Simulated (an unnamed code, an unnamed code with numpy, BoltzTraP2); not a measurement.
# Band extrema and thermoelectric coefficients of CuI (Marshite), part 3 of 4

Wanted: the gap, valleys, effective masses and constant-relaxation-time transport of CuI (Marshite).

unnamed code; DFT LDA, scalar-relativistic, plane waves, PAW.

So far, gap on the ground-state mesh (eV): step 2 (a first look on a coarse mesh) 0.937; step 3 (relaxing the structure) 1.22; step 7 (effective masses) 1.22.

The database entry behind the starting cell differs from later determinations by our own check (about 0.15 % long (mineral sample)), so it need not match the best structure at ambient conditions.

## (8) Transport from the interpolated bands

Boltzmann transport with one relaxation time: doping only moves the chemical potential, and τ drops out of the Seebeck and Hall coefficients.

This step: DFT LDA, scalar-relativistic, plane waves, PAW (unnamed code with numpy post-processing).

Numbers from this step:

```
hole density-of-states mass at 300 K     : 1.79 m_e, all valleys
electron density-of-states mass at 300 K : 0.145 m_e, all valleys; rough where light
gap used                                 : 1.220 eV
```

Rigid bands, constant relaxation time; rows that the mesh does not resolve are left out; x, y and z agree. Transport, by row, the first 40 of 46 rows:

```
T (K)  doping (cm^-3, + holes)  mu - E_VBM (eV)  S x (uV/K)  sigma/tau x (1/(Ω m s))  kappa_e/tau x (W/(m K s))  S² sigma/tau x (W/(m K² s))  R_H, B along z (cm³/C)  Lorenz number (1e-8 V²/K²)  conductivity mass (m_e)  minority/majority carriers  mean S with tau ~ 1/DOS (uV/K)
  300                 -1.00e21            2.232         -40                  6.93e19                    5.22e14                      1.11e11                -0.00488                        2.51                    0.407                    1.90e-39                             3.5
  300                 -3.00e20            1.933       -15.1                  2.56e19                    1.88e14                       5.82e9                 -0.0194                        2.45                    0.331                    6.70e-34                             2.2
  300                 -1.00e20            1.638       -25.6                  1.17e19                    8.46e13                       7.64e9                 -0.0615                        2.41                    0.241                    1.80e-28                            -5.6
  300                 -3.00e19            1.434       -48.2                  4.46e18                    3.13e13                      1.04e10                  -0.208                        2.34                     0.19                    1.60e-24                           -20.1
  300                 -1.00e19            1.326       -91.2                  1.69e18                    1.10e13                      1.41e10                  -0.626                        2.17                    0.167                    3.10e-22                           -57.8
  300                 -1.00e18            1.218        -247                  1.84e17                    1.04e12                      1.12e10                   -6.26                        1.89                    0.153                    2.10e-19                          -198.8
  300                 -1.00e17            1.153      -440.2                  1.86e16                    1.02e11                       3.60e9                   -62.6                        1.83                    0.152                    2.50e-17                          -388.7
  300                  1.00e17           0.1654         780                  4.26e15                    2.29e10                       2.59e9                    61.7                        1.79                    0.662                    2.60e-17                           726.9
  300                  1.00e18           0.1058       581.6                  4.26e16                    2.29e11                      1.44e10                    6.17                        1.79                    0.662                    2.60e-19                           528.7
  300                  3.00e18           0.0771       487.2                  1.28e17                    6.87e11                      3.03e10                    2.05                        1.79                    0.662                    2.90e-20                           434.7
  300                  1.00e19            0.045       384.1                  4.26e17                    2.30e12                      6.29e10                   0.613                         1.8                    0.661                    2.50e-21                           333.1
  300                  3.00e19            0.014       291.3                  1.28e18                    6.94e12                      1.09e11                   0.202                        1.81                    0.659                    2.50e-22                           244.1
  300                  1.00e20           -0.026       193.3                  4.29e18                    2.39e13                      1.60e11                  0.0588                        1.86                    0.657                    1.60e-23                           155.1
  300                  3.00e20          -0.0787       113.2                  1.27e19                    7.77e13                      1.63e11                  0.0188                        2.04                    0.665                    6.90e-25                            82.9
  300                  1.00e21          -0.1838        55.5                  3.94e19                    2.72e14                      1.21e11                  0.0053                         2.3                    0.716                    3.60e-27                            32.9
  600                 -1.00e21            2.215       -72.1                  6.89e19                    1.10e15                      3.58e11                -0.00486                        2.66                    0.409                    4.60e-20                            27.3
  600                 -3.00e20            1.923       -35.3                  2.54e19                    4.01e14                      3.17e10                 -0.0194                        2.63                    0.333                    4.30e-17                             7.2
  600                 -1.00e20            1.629         -51                  1.15e19                    1.61e14                      2.99e10                 -0.0619                        2.34                    0.245                    3.80e-14                           -11.5
  600                 -3.00e19             1.42       -94.1                  4.29e18                    5.56e13                      3.80e10                   -0.21                        2.16                    0.197                    7.20e-12                           -47.5
  600                 -1.00e19            1.302      -158.6                  1.59e18                    1.89e13                      3.99e10                   -0.63                        1.98                    0.178                    2.10e-10                          -108.6
  600                 -3.00e18            1.215      -248.4                  4.98e17                    5.62e12                      3.07e10                    -2.1                        1.88                     0.17                     3.80e-9                          -194.8
  600                 -1.00e18             1.15      -338.6                  1.68e17                    1.86e12                      1.93e10                   -6.31                        1.84                    0.167                     4.00e-8                          -283.5
  600                 -1.00e17            1.028      -534.9                  1.70e16                    1.86e11                       4.85e9                   -63.1                        1.83                    0.166                     4.30e-6                            -479
  600                  1.00e17           0.3887       864.3                  4.14e15                    4.39e10                       3.09e9                    56.9                        1.77                     0.68                     4.30e-6                           815.5
  600                  1.00e18           0.2696         666                  4.14e16                    4.37e11                      1.84e10                    5.69                        1.76                     0.68                     4.30e-8                           619.1
  600                  3.00e18           0.2126       571.4                  1.24e17                    1.31e12                      4.06e10                     1.9                        1.76                     0.68                     4.80e-9                           524.6
  600                  1.00e19           0.1497       467.9                  4.14e17                    4.38e12                      9.06e10                   0.568                        1.76                    0.681                    4.30e-10                           421.3
  600                  3.00e19           0.0911       373.9                  1.24e18                    1.32e13                      1.73e11                   0.189                        1.77                    0.681                    4.60e-11                           327.9
  600                  1.00e20           0.0225       272.5                  4.12e18                    4.46e13                      3.06e11                  0.0561                        1.81                    0.684                    3.60e-12                           228.2
  600                  3.00e20           -0.052       184.7                  1.22e19                    1.38e14                      4.15e11                  0.0183                        1.89                    0.695                    2.90e-13                           143.3
  600                  1.00e21          -0.1714         104                  3.84e19                    4.82e14                      4.15e11                 0.00526                        2.09                    0.734                    8.60e-15                            67.8
  900                 -3.00e20            1.899       -64.6                  2.52e19                    6.85e14                      1.05e11                 -0.0194                        3.02                    0.335                    2.70e-11                               9
  900                 -1.00e20            1.613       -77.9                  1.12e19                    2.36e14                      6.77e10                 -0.0625                        2.36                    0.253                     3.30e-9                             -22
  900                 -3.00e19            1.396      -134.2                  4.07e18                    7.60e13                      7.33e10                  -0.212                        2.08                    0.208                     1.80e-7                           -75.2
  900                 -1.00e19            1.263      -208.7                  1.48e18                    2.57e13                      6.43e10                  -0.637                        1.93                    0.191                     3.00e-6                          -148.7
  900                 -3.00e18             1.15        -304                  4.58e17                    7.72e12                      4.24e10                   -2.12                        1.87                    0.184                     4.30e-5                            -243
  900                 -1.00e18            1.059      -395.9                  1.54e17                    2.61e12                      2.42e10                   -6.37                        1.88                    0.183                     4.10e-4                          -334.6
  900                 -1.00e17            0.881      -572.2                  1.63e16                    7.29e11                       5.34e9                   -59.9                        4.97                        -                       0.039                          -527.8
  900                  1.00e17           0.6303       673.2                  4.76e15                    1.66e12                       2.16e9                    11.5                        38.7                        -                        0.04                          -591.4
  900                  1.00e18           0.4547       714.8                  3.96e16                    8.19e11                      2.03e10                    5.43                         2.3                    0.711                     4.30e-4                           554.6
```

Mean of the diagonal. Table of Seebeck coefficient by p-type doping:

```csv
p-type doping (cm^-3),300 K (μV/K),600 K (μV/K),900 K (μV/K)
1.0e17,780,864,673
1.0e18,582,666,715
3.0e18,487,571,623
1.0e19,384,468,520
3.0e19,291,374,425
1.0e20,193,272,323
3.0e20,113,185,233
1.0e21,55.5,104,143
```

The density of states by energy, zero at the valence-band maximum; read off at these points:

```
energy (eV)  density of states (states/eV/cell)
       -1.5                                3.65
       -1.4                                3.30
       -1.3                                2.95
       -1.2                                2.74
       -1.1                                2.62
       -1.0                                2.50
       -0.9                                2.40
       -0.8                                1.64
       -0.7                                1.34
       -0.6                                1.09
       -0.5                               0.873
       -0.4                               0.753
       -0.3                               0.584
       -0.2                                0.44
       -0.1                               0.298
        0.0                               0.024
        0.1                                   0
        0.2                                   0
        0.3                                   0
        0.4                                   0
        0.5                                   0
        0.6                                   0
        0.7                                   0
        0.8                                   0
        0.9                                   0
        1.0                                   0
        1.1                                   0
        1.2                                   0
        1.3                               0.007
        1.4                             0.00700
        1.5                               0.017
        1.6                               0.019
        1.7                              0.0260
        1.8                               0.034
        1.9                              0.0470
        2.0                               0.047
        2.1                               0.078
        2.2                               0.251
        2.3                               0.417
        2.4                               0.499
        2.5                               0.689
        2.6                               0.742
        2.7                               0.914
```

The hot, lightly doped rows show conduction by both carriers. Its onset is set by the gap, which a semilocal level does not get right.

Settings: bands on 20×20×20 points, 1607 star functions (5 a point), sums on 120×120×120; no shift of the gap.

Measured cost of this study's runs, whether or not they are used above (unnamed code, CuI, 2 atoms, cutoff 420 eV), all on 2 threads of AMD EPYC 9R45 (Zen 5), shared host:

| run | level | k-mesh | dense mesh | runs | wall time |
| --- | --- | --- | --- | --- | --- |
| SCF | LDA, spin-polarised | 6×6×6 | – | 1 | 1.2 s |
| cell relaxation | LDA | 8×8×8 | – | 3 | 1.2 to 2.8 s each |
| SCF, dense-mesh levels and bands, from a saved state | LDA | 8×8×8 | 20×20×20 | 1 | 3.8 s |
| SCF and states at listed k-points, from a saved state | LDA | 8×8×8 | – | 1 | 2.4 s |

(Continued in part 4 of 4.)

[Launcher and loader lines and one remark on files are left out of these logs.]

[Logs are printed without paths, hosts, clocks, repeated set-up lines and the standing remarks that a program may print on its own settings, such as how far it seeks lower states.]

[Hosts, paths, dates, database ids (printed as entryN), source tags and the programs' standing remarks are cut or masked in the printed files.]
